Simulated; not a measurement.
**Cubic perovskite-type KMgH3, displaced supercell (135 atoms): cheaper and dearer calculations compared**

One fixed geometry of cubic perovskite-type KMgH3, displaced supercell (135 atoms) is solved on a ladder of settings. A setting counts as converged where the r.m.s. difference of forces stays under 1 % of the r.m.s. force.

Main program and level: unnamed code; Kohn-Sham DFT, PBE, PAW (set soft_2), plane waves.

### Step 1. Starting point

The cell holds 135 atoms: 27 K, 27 Mg and 81 H. Cell: a = 12.075 Å, b = 12.075 Å, c = 12.075 Å, α = 90.0°, β = 90.0°, γ = 90.0°. It derives from KMgH3 (cubic perovskite-type), repeated 3×3×3. Cubic perovskite-type KMgH3 (cell 4.025, 4.025, 4.025, 90, 90, 90), 3 x 3 x 3 conventional cells; every coordinate displaced by a Gaussian of 0.05 Å.

Limits known from the start: The Brillouin zone is sampled at Γ only, in a cell whose shortest periodic width is 12 Å.

### Step 2. Plane-wave single point

This run is the reference for what follows, at a cutoff of 420 eV.

input.yaml reads:

```yaml
crystal:
  lattice:
    - [12.075, 0.0, 0.0]
    - [0.0, 12.075, 0.0]
    - [0.0, 0.0, 12.075]
  atoms:
    - { symbol: K, position: [0.99293, 0.99798, 0.00571] }
    - { symbol: Mg, position: [0.15961, 0.16177, 0.17371] }
    - { symbol: H, position: [0.16129, 0.16754, 0.0026] }
    - { symbol: H, position: [0.99707, 0.16451, 0.16862] }
    - { symbol: H, position: [0.16459, 0.00184, 0.15801] }
    - { symbol: K, position: [0.99563, 0.00068, 0.33795] }
    - { symbol: Mg, position: [0.16481, 0.16516, 0.50026] }
    - { symbol: H, position: [0.1692, 0.16687, 0.33108] }
    - { symbol: H, position: [0.99534, 0.16582, 0.50013] }
    - { symbol: H, position: [0.16222, 0.99573, 0.50131] }
    - { symbol: K, position: [0.00661, 0.99724, 0.67198] }
    - { symbol: Mg, position: [0.16544, 0.16413, 0.83367] }
    - { symbol: H, position: [0.17028, 0.17226, 0.66769] }
    - { symbol: H, position: [0.00445, 0.16182, 0.83078] }
    - { symbol: H, position: [0.17254, 0.00023, 0.82848] }
    - { symbol: K, position: [0.00231, 0.3388, 0.0079] }
    - { symbol: Mg, position: [0.1661, 0.49785, 0.16512] }
    - { symbol: H, position: [0.16062, 0.49655, 0.00048] }
    - { symbol: H, position: [0.99778, 0.49718, 0.1676] }
    - { symbol: H, position: [0.16168, 0.33779, 0.16974] }
    - { symbol: K, position: [0.9954, 0.3315, 0.33317] }
    - { symbol: Mg, position: [0.16789, 0.50076, 0.49944] }
    - { symbol: H, position: [0.16683, 0.4972, 0.3315] }
    - { symbol: H, position: [0.00215, 0.4954, 0.50175] }
    - { symbol: H, position: [0.16962, 0.33361, 0.49732] }
    - { symbol: K, position: [0.01084, 0.33251, 0.67505] }
    - { symbol: Mg, position: [0.16489, 0.50677, 0.83205] }
    - { symbol: H, position: [0.16589, 0.49742, 0.66807] }
    - { symbol: H, position: [0.99291, 0.49745, 0.83437] }
    - { symbol: H, position: [0.16654, 0.33771, 0.83735] }
    - { symbol: K, position: [0.99841, 0.66173, 0.99781] }
    - { symbol: Mg, position: [0.16462, 0.82991, 0.17706] }
    [... 97 atom lines left out ...]
    - { symbol: H, position: [0.83075, 0.66077, 0.50067] }
    - { symbol: K, position: [0.65945, 0.66639, 0.66087] }
    - { symbol: Mg, position: [0.83543, 0.82798, 0.83691] }
    - { symbol: H, position: [0.83458, 0.82911, 0.65604] }
    - { symbol: H, position: [0.65959, 0.8329, 0.83864] }
    - { symbol: H, position: [0.82904, 0.66986, 0.83355] }
kpoints:
  mp_grid: { grid: [1, 1, 1] }
hamiltonian:
  xc: pbe
scf:
  occupations: { method: fixed }
output:
  forces: true
  stress: true
  populations: intrinsic
  dos:
    method: { smearing: { sigma: 0.15 } }
    de: 0.1
    projected: { site_lists: { H: [H], K: [K], Mg: [Mg] } }
  eigenvalues: true
  write_density: true
  write_potential: true
  volumetric_format: npy
```

The run is started by

```sh
$ dft run input.yaml --threads 8 --pin off --max-ram 15872MiB --backend cpu --events-out ev --progress --plain --runs-dir out
```

Numbers of over 12 decimals in the logs are rounded to 6 here.

What it wrote:

```text
Engine: dft, x86_64-unknown-linux-gnu
Pseudopotentials: kind: paw
Pseudopotential: K, paw, valence charge 9, recommended cutoff 420 eV (normal), K.paw
Pseudopotential: Mg, paw, valence charge 10, recommended cutoff 420 eV (normal), Mg.paw
Pseudopotential: H, paw, valence charge 1, recommended cutoff 420 eV (normal), H.paw
[... 5 lines on functional and potentials left out ...]
Crystal: 135 atoms, lattice volume = 1760.603 Å³
Basis set: ecut = 420 eV, 34457 PW (Γ), exchange–correlation on 162×162×162 points (8 copies of the dense FFT grid, shifted against one another)
Bands: 432, of which v1, the nominal top of the filled ones, is band 297 counted from 1 (296 counted from 0)
Symmetry: 1 space group operations
Space group: P1 (ITA 1), of the structure as read, at distance tolerance 1.2e-4 Å
k-points: 1
[... 7 lines on functional and potentials left out ...]
Initial density: superposition of atomic densities (neutral atoms: chi_scale 0, normalization atom), corrected by the library's trained network
Initial wavefunctions: pseudopotential atomic-orbital guess
Functional: x = pbe(κ = 0.804, μ = 0.219515), c = pbe(β = 0.066725)
SCF iter   1: F=—  HF=-94782.248330 eV  |F-HF|=—  |Δ(HF+E_count)|=         —  Δρ=5.54e-4  dr2=7.53e-3  ethr=1.77e-3  ⟨swp⟩=5.0  Hψ=1357  notcnv=0  defer=128
preconditioner: auto → Resta (q_TF=auto, 2.276 Å⁻¹)  ε∞=2.3  [insulator: Δε(μ)=3.493 eV  Ē_g=14.205 eV  n_scr=364 (ndim 8)  ℏωp=15.9 eV  f_vac=0.000  ε∞_Penn≈2.3]
SCF iter   2: F=—  HF=-94782.199923 eV  |F-HF|=—  |Δ(HF+E_count)|=   4.84e-2  Δρ=2.94e-4  dr2=1.69e-3  ethr=1.27e-6  ⟨swp⟩=3.0  Hψ=987  notcnv=0  defer=133
SCF iter   3: F=—  HF=-94782.200560 eV  |F-HF|=—  |Δ(HF+E_count)|=   6.37e-4  Δρ=1.27e-4  dr2=3.26e-4  ethr=2.84e-7  ⟨swp⟩=2.0  Hψ=467  notcnv=0  defer=133
SCF iter   4: F=—  HF=-94782.200892 eV  |F-HF|=—  |Δ(HF+E_count)|=   3.32e-4  Δρ=3.57e-5  dr2=2.07e-5  ethr=5.49e-8  ⟨swp⟩=2.0  Hψ=467  notcnv=0  defer=129
SCF iter   5: F=—  HF=-94782.203224 eV  |F-HF|=—  |Δ(HF+E_count)|=   2.33e-3  Δρ=1.26e-5  dr2=1.94e-6  ethr=3.49e-9  ⟨swp⟩=2.0  Hψ=602  notcnv=0  defer=128
SCF iter   6: F=—  HF=-94782.203224 eV  |F-HF|=—  |Δ(HF+E_count)|=   2.64e-7  Δρ=3.79e-6  dr2=1.34e-7  ethr=3.26e-10  ⟨swp⟩=2.0  Hψ=602  notcnv=0  defer=128
SCF iter   7: F=-94782.203225 eV  HF=-94782.203225 eV  |F-HF|=7.28e-10  |Δ(HF+E_count)|=   1.76e-7  Δρ=4.75e-7  dr2=3.13e-9  ethr=1.68e-11  ⟨swp⟩=25.0  Hψ=4398  notcnv=0
SCF 1 converged in 7 iterations: F = -94782.203225 eV  dr2 = 3.13e-9
  greatest PAW one-centre occupation: 1.000 electrons in one spin orbital (limit 2), on the Mg atom at site 111 (counted from 0), in its partial waves of l = 0
SCF converged after 7 iterations
Free energy (F): -94782.203225 eV
Harris-Foulkes:  -94782.203225 eV  (|F-HF|=7.28e-10)
Internal energy: -94782.203225 eV  (E = F + TS)
E sigma→0 (E₀):  -94782.203225 eV
Fermi energy:    3.010496 eV
--- Per-component energies (eV) ---
  E_band       = -12777.043071
  E_kinetic    = 10032.468624
  E_local      = -61194.139763  (includes V_loc(G=0)·N_el)
  E_nonlocal   = 3023.350785
  E_hartree    = 21690.043122
  E_xc         = -5185.231959
  E_vxc        = -6435.236819  (∫ρ·V_xc dr)
  E_paw        = -29042.790952  (= ΣΔE_a)
  E_vpaw       = -1583.480507  (= ΣTr[D̂ρ^β])
  E_aug_tail   = -0.094414  (compensation charges beyond the density's cutoff)
  E_ewald      = -34105.808668
  E_smearing   = -0.000000  (= −TS)
  E_closure    = 0.000000  (closes the sum)
  Σ components = -94782.203225   (vs F -94782.203225, Δ=0.00e0)
--- Forces (eV/Å), atoms counted from 1 ---
  atom   1  K      0.16736364    -0.03850956    -0.13654748
  atom   2  Mg     0.11931174     0.27721778    -0.59390143
  atom   3  H      0.04699761    -0.00287105    -0.03814097
  atom   4  H      0.14487281     0.06676220     0.07847930
  atom   5  H     -0.04584844    -0.14019003     0.26371296
  atom   6  K     -0.05367981    -0.19420572    -0.04386064
  atom   7  Mg     0.08500909     0.09325868     0.05824497
  atom   8  H     -0.09425045    -0.05740962     0.35232876
  atom   9  H      0.35660359     0.04374132     0.00187389
  atom  10  H      0.05725915     0.29259939     0.01757021
  atom  11  K     -0.29817722     0.07276938    -0.12631541
  atom  12  Mg     0.26532044     0.17902771     0.16511165
  atom  13  H     -0.08103809    -0.10108858    -0.16673617
  atom  14  H     -0.25905967     0.09534048    -0.02776559
[...]
atom 134  H      0.45955109    -0.03498187    -0.18900134
  atom 135  H      0.06398128    -0.15304347    -0.03669881
  max |Σ_I F_I| component: 7.33e-5 eV/Å
--- Stress (GPa, compression-positive) ---
        0.145758       0.007881      -0.006427
        0.007881       0.159734       0.005507
       -0.006427       0.005507       0.207420
  P = ⅓ Tr σ = 0.1710 GPa (1.710 kbar)
--- Band table (eV) ---
  k-point 0: bands = ["-71.5192", "-71.3918", "-71.3728", "-71.3703", [... 416 levels ...], "11.7540", "11.7814", "11.8031", "11.8184", "11.8314", "11.8597", "11.8640", "11.8765", "11.9030", "11.9235", "11.9625", "11.9794"]
--- intrinsic populations: 135 sites ---
  site symbol       q [e]
     0      K      8.3249
     1     Mg      8.5860
     2      H      1.6943
[...]
134      H      1.6927
  spilling = 0.000000 (of n_electrons = 594.000000)
```

The job ended after 5.2 s (8 threads of AMD EPYC 9R45, shared host; peak memory 2.4 GiB).

The column dr2 measures how far the density is from self-consistency, as an energy; F and HF (Harris–Foulkes) agree once it is small.

Numbers from this run:

* free energy: -94782.2032 eV
* free energy per atom: -702.0904 eV/atom
* SCF cycles: 7
* pressure: 0.171 GPa
* r.m.s. force component: 0.1991 eV/Å
* longest force: 1.135 eV/Å
* Fermi energy: 3.01 eV
* gap (highest filled to lowest empty level): 3.484 eV

The r.m.s. force component of 0.20 eV/Å and the pressure of 0.17 GPa set the scale for the differences below.

### Step 3. Cutoff 250 eV

The basis is cut, and this run measures the price in accuracy. It goes from 420 to 250 eV.

input.yaml, the sections that differ from step 2:

```yaml
output:
  forces: true
  stress: true
  populations: true
  dos:
    method: { smearing: { sigma: 0.08 } }
    de: 0.1
    projected: { site_lists: { H: [H], K: [K], Mg: [Mg] } }
  eigenvalues: true
basis:
  ecutwfc: "250 eV"
# crystal, kpoints, hamiltonian, scf: as in step 2
```

What it wrote:

```text
Warning: basis.ecutwfc = 250 eV is below the records' recommended 420 eV, and the density's cutoff is lower with it unless basis.ecutrho_ratio is high enough to keep the records' density cutoff: compare with a run at a higher cutoff
[...]
Crystal: 135 atoms, lattice volume = 1760.603 Å³
Basis set: ecut = 250 eV, 15791 PW (Γ), exchange–correlation on 128×128×128 points (8 copies of the dense FFT grid, shifted against one another)
Bands: 432, of which v1, the nominal top of the filled ones, is band 297 counted from 1 (296 counted from 0)
Symmetry: 1 space group operations
[...]
k-points: 1
[...]
SCF iter   1: F=—  HF=-94768.575998 eV  |F-HF|=—  |Δ(HF+E_count)|=         —  Δρ=7.45e-3  dr2=2.10e-1  ethr=1.77e-3  ⟨swp⟩=5.0  Hψ=1545  notcnv=0  defer=129
[...]
SCF iter   7: F=-94768.694837 eV  HF=-94768.694837 eV  |F-HF|=1.03e-8  |Δ(HF+E_count)|=   1.01e-6  Δρ=2.41e-6  dr2=7.33e-8  ethr=1.68e-11  ⟨swp⟩=19.0  Hψ=3330  notcnv=0
SCF 1 converged in 7 iterations: F = -94768.694837 eV  dr2 = 7.33e-8
[...]
SCF converged after 7 iterations
Free energy (F): -94768.694837 eV
[...]
Internal energy: -94768.694837 eV  (E = F + TS)
E sigma→0 (E₀):  -94768.694837 eV
Fermi energy:    3.031528 eV
[...]
--- Forces (eV/Å), atoms counted from 1 ---
  atom   1  K      0.16089099    -0.03826925    -0.12993999
  atom   2  Mg     0.11750432     0.28073790    -0.59462172
  atom   3  H      0.04711127    -0.00258135    -0.03788889
  atom   4  H      0.14550008     0.06619198     0.07765303
  atom   5  H     -0.04450198    -0.14407094     0.25484557
  atom   6  K     -0.05497045    -0.19338355    -0.03828130
  atom   7  Mg     0.08609327     0.09306811     0.05713359
  atom   8  H     -0.09002928    -0.05794837     0.35449762
  atom   9  H      0.35778812     0.04236871    -0.00013685
  atom  10  H      0.05458473     0.29438796     0.01910077
  atom  11  K     -0.29206683     0.07088582    -0.12046287
  atom  12  Mg     0.26716790     0.18205587     0.16743237
  atom  13  H     -0.08179417    -0.09708137    -0.16691978
  atom  14  H     -0.26286641     0.09439321    -0.03158273
[...]
atom 134  H      0.46359558    -0.03436759    -0.18535978
  atom 135  H      0.06360310    -0.15787551    -0.03451024
  max |Σ_I F_I| component: 3.63e-4 eV/Å
--- Stress (GPa, compression-positive) ---
        0.406054       0.007473      -0.008031
        0.007473       0.420555       0.005686
       -0.008031       0.005686       0.465748
  P = ⅓ Tr σ = 0.4308 GPa (4.308 kbar)
--- Band table (eV) ---
[...]
--- Löwdin populations: 135 sites ---
  site symbol       q [e]
     0      K      8.3366
     1     Mg      8.5731
     2      H      1.6470
[...]
134      H      1.6495
  spilling = 0.006198 (of n_electrons = 594.000000)
```

Wall time 2.7 s (8 threads); peak memory 1.3 GiB; 18 s of CPU time.

The program notes that the cutoff lies under the one recommended for these potentials.

Forces differ from the reference by 3.2 meV/Å r.m.s., 1.6 % of their size, over a tolerance of 1 %; the energy by +100 meV/atom, the pressure by +0.26 GPa and the gap by -0.011 eV. The setting is coarser than the default on purpose.

### Step 4. Support functions high

With localised support functions most steps grow linearly with size, though the diagonalisation grows faster unless the density matrix is cut; this run measures error and cost at this size.

This step: Kohn-Sham DFT, PBE, PAW (set soft_2), localised support functions (high).

Edit input.yaml of step 3 so:

```diff
@@ -13,2 +13,4 @@
   occupations: { method: fixed }
+  eigensolver: { kind: { support_functions: { accuracy: high } } }
+  max_iter: 150
 output:
@@ -22,3 +24 @@
   eigenvalues: true
-basis:
-  ecutwfc: "250 eV"
```

What it wrote:

```text
Warning: scf.eigensolver.kind.support_functions: disabling space-group detection — the functions' gradient is summed over unrotated k-points, so no spatial operation reduces the k-mesh or symmetrises the density; time reversal is kept, so that k and −k are solved as one point where they differ and the mesh holds both, and exact exchange and, on two spinor components, a DFT+U term hold to it where the run has them: [...]
settings of this run that can trade accuracy for cost: scf.eigensolver.kind.support_functions [...]
[...]
Crystal: 135 atoms, lattice volume = 1760.603 Å³
Basis set: ecut = 420 eV, 34457 PW (Γ), exchange–correlation on 180×180×180 points (8 copies of the dense FFT grid, shifted against one another)
Bands: 357, of which v1, the nominal top of the filled ones, is band 297 counted from 1 (296 counted from 0)
Symmetry: 1 space group operations
k-points: 1
[...]
SCF iter   1: F=—  HF=-94787.261852 eV  |F-HF|=—  |Δ(HF+E_count)|=         —  Δρ=7.16e-2  dr2=8.55e1  ethr=1.00e-1
[...]
SCF iter  12: F=—  HF=-94782.368469 eV  |F-HF|=—  |Δ(HF+E_count)|=   4.69e-4  Δρ=2.84e-6  dr2=1.79e-7  ethr=1.02e-11
SCF iter  13: F=-94782.368709 eV  HF=-94782.368709 eV  |F-HF|=1.47e-8  |Δ(HF+E_count)|=   2.40e-4  Δρ=1.28e-6  dr2=4.53e-8  ethr=1.02e-11
SCF 1 converged in 13 iterations: F = -94782.370615 eV  dr2 = 4.53e-8
[...]
output.dos: on the support functions the solved levels are converged up to 5.501 eV from the Fermi level, so that the curves end at 4.970 eV, below the run's highest bands: a larger scf.n_extra_bands or scf.max_iter (beside forces or a stress its default or more) can extend them
SCF converged after 13 iterations
Stability not checked: this state was not tested for a lower state beside it, because the mixer in use, unlike msr1, does not test its closes by its own steps (another_mixer; see scf.mixing.algorithm and scf.lower_state_search)
Free energy (F): -94782.370615 eV
[...]
Internal energy: -94782.370615 eV  (E = F + TS)
E sigma→0 (E₀):  -94782.370615 eV
Fermi energy:    3.009980 eV
[...]
Σ components = -94782.370615   (vs F -94782.370615, Δ=0.00e0)
--- Forces (eV/Å), atoms counted from 1 ---
  atom   1  K      0.16742402    -0.03850983    -0.13663532
  atom   2  Mg     0.11923781     0.27721285    -0.59362220
  atom   3  H      0.04689069    -0.00290365    -0.03793170
  atom   4  H      0.14465246     0.06673139     0.07849256
[...]
atom 135  H      0.06389552    -0.15292740    -0.03659517
  max |Σ_I F_I| component: 4.31e-4 eV/Å
--- Stress (GPa, compression-positive) ---
        0.138461       0.007837      -0.006489
        0.007837       0.152313       0.005472
       -0.006489       0.005472       0.199929
  P = ⅓ Tr σ = 0.1636 GPa (1.636 kbar)
--- Band table (eV) ---
[...]
--- Löwdin populations: 135 sites ---
  site symbol       q [e]
     0      K      8.3358
     1     Mg      8.5735
     2      H      1.6480
[...]
134      H      1.6501
  spilling = 0.006116 (of n_electrons = 594.000000)
[...]
```

It took 60 s on 8 threads; peak memory 5.5 GiB.

The program notes that the band table was not solved further than the SCF left it and it switched symmetry off.

Keys that differ from the reference: support_functions.accuracy = "high" and scf.max_iter = 150.

Forces differ from the reference by 0.16 meV/Å r.m.s., 0.079 % of their size, well within a tolerance of 1 %; the energy by -1.2 meV/atom. It took 60 s and 13 cycles; the reference's time can't be set against it, since the two runs asked for unlike analyses.

[end of part 1 of 3]

[Logs are printed without paths, hosts, clocks, repeated set-up lines and the standing remarks that a program may print on its own settings, such as how far it seeks lower states.]

[Hosts, paths, dates, database ids (printed as entryN), source tags and the programs' standing remarks are cut or masked in the printed files.]
